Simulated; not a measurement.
# NaNiO2: which magnetic order is lowest, part 2 of 2

A self-consistent run ends on one state, which hangs on the start. Several orders of NaNiO2 are therefore started and their energies compared.

Plane-wave spin-polarised DFT; first run at PBEsol with U = 6 eV on Ni d; each input names its own settings.

So far, largest site moment (μB): step 2 (start 1: ferro +) 1.15; step 5 (run 4 (antiferro q=(0,0,1/2) +−)) 1.14; step 6 (order 5, typed as antiferro q=(1/2,1/2,1/2) +−) 1.14; step 7 (order 6, typed as ferro +) 1.15; step 8 (start 7: antiferro q=(0,0,1/2) +−) 1.14.

In doubt: couplings from runs with rigid moments are approximate, which bears on exchange couplings and what follows from them.

## Step 9: Run 8 (antiferro q=(0,1/2,1/2) +−)

An open shell under U can end in several orbital states, so this order is run again from the occupation matrices of the lowest run so far.

Input file input.yaml:

```yaml
crystal:
  lattice:
    - [2.665, -1.43, 0.0]
    - [5.33, 2.86, 0.0]
    - [0.7073407388, 1.43, 5.2359975379]
  atoms:
    - { symbol: Na, position: [0.5, 0.0, 0.5] }
    - { symbol: Na, position: [0.5, 0.5, 0.5] }
    - { symbol: Ni, position: [0.0, 0.0, 0.0], spin: 2.0 }
    - { symbol: Ni, position: [0.0, 0.5, 0.0], spin: -2.0 }
    - { symbol: O, position: [0.278, 0.7415, 0.795] }
    - { symbol: O, position: [0.278, 0.2415, 0.795] }
    - { symbol: O, position: [0.722, 0.2585, 0.205] }
    - { symbol: O, position: [0.722, 0.7585, 0.205] }
magnetization:
  spin_polarized: true
kpoints:
  mp_grid: { grid: [12, 6, 6] }
hamiltonian:
  xc: pbesol
  hubbard:
    occupation_matrices:
      a1_more:
        matrix:
          - [0.9978, -0.0007, 0.0, -0.0005, 0.0]
          - [-0.0007, 0.9952, 0.0, -0.002, 0.0]
          - [0.0, 0.0, 0.805, 0.0, 0.137]
          - [-0.0005, -0.002, 0.0, 0.9967, 0.0]
          - [0.0, 0.0, 0.137, 0.0, 0.9007]
      a1_less:
        matrix:
          - [0.9934, 0.034, 0.0, 0.0286, 0.0]
          - [0.034, 0.5228, 0.0, -0.3828, 0.0]
          - [0.0, 0.0, 0.5428, 0.0, 0.3127]
          - [0.0286, -0.3828, 0.0, 0.6877, 0.0]
          - [0.0, 0.0, 0.3127, 0.0, 0.7809]
    sites:
      - { site: 2, l: d, u_eff: 6.0, starting_ns: [{ spin: up, occupation_matrix: a1_more }, { spin: down, occupation_matrix: a1_less }] }
      - { site: 3, l: d, u_eff: 6.0, starting_ns: [{ spin: up, occupation_matrix: a1_less }, { spin: down, occupation_matrix: a1_more }] }
scf:
  occupations: { method: fermi_dirac, width: 0.05 }
  lower_state_search: "off"
checkpoint:
  write: ground.run
  compress: false
  write_wavefunctions: false
  write_every: 100000
```

On the command line:

```console
$ dft run input.yaml --threads 2 --pin off --max-ram 5120MiB --backend cpu --events-out ev --progress --plain --runs-dir out
```

The job ended after 96 s (2 threads of Arm Neoverse V1, shared host; peak memory 1.5 GiB; 3.2 min of CPU time).

The run ends antiferromagnetic, with moments up to 1.11 μB, 2.12 meV an atom above the first run in free energy.

It ends on the same state as the earlier run of this order.

## Step 10: Run 9 (antiferro q=(0,1/2,0) +−)

The same order again, its shells started from the orbital state of the lowest run.

input.yaml, the sections that differ from step 9:

```yaml
crystal:
  lattice:
    - [2.665, -1.43, 0.0]
    - [5.33, 2.86, 0.0]
    - [-1.9576592612, 0.0, 5.2359975379]
  atoms:
    - { symbol: Na, position: [0.5, 0.25, 0.5] }
    - { symbol: Na, position: [0.5, 0.75, 0.5] }
    - { symbol: Ni, position: [0.0, 0.0, 0.0], spin: 2.0 }
    - { symbol: Ni, position: [0.0, 0.5, 0.0], spin: -2.0 }
    - { symbol: O, position: [0.278, 0.139, 0.795] }
    - { symbol: O, position: [0.278, 0.639, 0.795] }
    - { symbol: O, position: [0.722, 0.361, 0.205] }
    - { symbol: O, position: [0.722, 0.861, 0.205] }
# magnetization, kpoints, hamiltonian, scf, checkpoint: as in step 9
```

Run time: 95 s. Hardware: 2 threads; peak memory 1.5 GiB; 3.2 min of CPU time.

The run ends antiferromagnetic, with moments up to 1.10 μB, 2.61 meV an atom above the first run in free energy.

It ends on the same state as the earlier run of this order.

## Step 11: The states side by side

Lowest of the starts tried; no proof of the ground state. Ranking, by row:

```
                 typed order        final state  order kept  energy over the lowest (meV an atom)  energy (meV a magnetic atom)  largest moment (μB)  net moment (μB a cell)  atoms
antiferro q=(1/2,1/2,1/2) +-  antiferromagnetic         yes                                     0                             0                1.142                       0      8
                     ferro +      ferromagnetic         yes                                 0.285                          1.14                1.149                       1      4
    antiferro q=(0,0,1/2) +-  antiferromagnetic         yes                                  0.97                         3.878                 1.14                       0      8
  antiferro q=(0,1/2,1/2) +-  antiferromagnetic         yes                                 2.403                         9.612                 1.11                       0      8
    antiferro q=(0,1/2,0) +-  antiferromagnetic         yes                                 2.898                         11.59                1.104                       0      8
```

## Step 12: Check by the couplings

Couplings from a run on the lowest state (rigid moments), the nearest shells, then any above a tenth of the largest J:

| pair | distance (Å) | mean J (meV) | range within the shell (meV) |
| --- | --- | --- | --- |
| Ni–Ni | 2.86 | 0.192 | 0 |
| Ni–Ni | 3.02 | 1.37 | 0 |
| Ni–Ni | 5.05 | -0.0509 | 0 |
| Ni–Ni | 5.33 | -0.0438 | 0 |
| Ni–Ni | 5.47 | 0.0254 | 0 |
| Ni–Ni | 5.59 | -0.00132 | 0 |
| Ni–Ni | 5.72 | -0.186 | 0 |
| Ni–Ni | 6.05 | 1.01 | 0 |
| Ni–Ni | 6.28 | 0.294 | 0 |

With E = −Σ J e·e over ordered pairs, summed pair by pair out to 11.54 Å, the orders cost (meV a magnetic atom):

```csv
typed order,self-consistent,from the couplings
"antiferro q=(1/2,1/2,1/2) +-",0.0,0.0
ferro +,1.1,-13.1
"antiferro q=(0,0,1/2) +-",3.9,-10.9
"antiferro q=(0,1/2,1/2) +-",9.6,-7.3
"antiferro q=(0,1/2,0) +-",11.6,-5.0
```

## Step 13: What came out

```json
{
  "lowest state found": "antiferromagnetic (typed antiferro q=(1/2,1/2,1/2) +−)",
  "largest site moment in that state": "1.14 μB",
  "net moment a cell in that state": "0 μB",
  "next state": "ferromagnetic, 1.14 meV a magnetic atom higher"
}
```

In words: Of the runs that finished, the antiferromagnetic state from the start «antiferro q=(1/2,1/2,1/2) +−» lies lowest, with moments up to 1.14 μB, 1.1 meV a magnetic atom below the next, a ferromagnetic state. The two lowest states lie so close that the mesh, the functional or spin–orbit coupling could swap them. The moments on Ni change by no more than 4 % between the orders, so they keep their size. A coupling run on the lowest state with moments reads a negative rotation (-26 meV a cell at q = (0.00, 0.00, 0.00) of its cell, a point of a coarse mesh), so another order, collinear or not, may lie lower; for orders in the ranking the self-consistent energies outweigh this reading. The couplings rank the orders otherwise than the self-consistent runs; why was not tested. These are free energies at a smearing of 0.05 eV; extrapolated to zero width the step to the next state is 2.21 meV a magnetic atom.

**Limits.** The k meshes of the cells are not all equivalent, which blurs small differences. Only free energies at a smearing of 0.05 eV are compared; with states at the Fermi level the differences shift at zero width. Only 5 distinct collinear end states were compared; further patterns, canted and longer-period orders are not in the ranking. Computed site moments are spin alone, inside a sphere; measured ones hold the orbital part as well. The cell is a database entry; whether it is the phase that this substance takes at low temperature was not checked, so the results belong to this structure alone. The program's own search for lower states was off in the run that this rests on.

Comparison with the measured values:

| quantity | measured | PBEsol with U = 6 eV on Ni d |
| --- | --- | --- |
| moment (Ni) (μB) | 1 | 1.14 (+14.2 %) |

Measured values from arxiv:cond-mat/0409727 (2004).

Verdict: The moment is off by +14.2 %. No cell relaxation is part of this session.

[Logs and program files are shortened in this print: banners, set-up blocks, solver, clock and traceback lines can be left out without a mark of their own.]

[Logs are printed without paths, hosts, clocks, repeated set-up lines and the standing remarks that a program may print on its own settings, such as how far it seeks lower states.]

[Hosts, paths, dates, database ids (printed as entryN), source tags and the programs' standing remarks are cut or masked in the printed files.]

[Where a cell is said to come from a database of computed structures, the database is the Materials Project.]
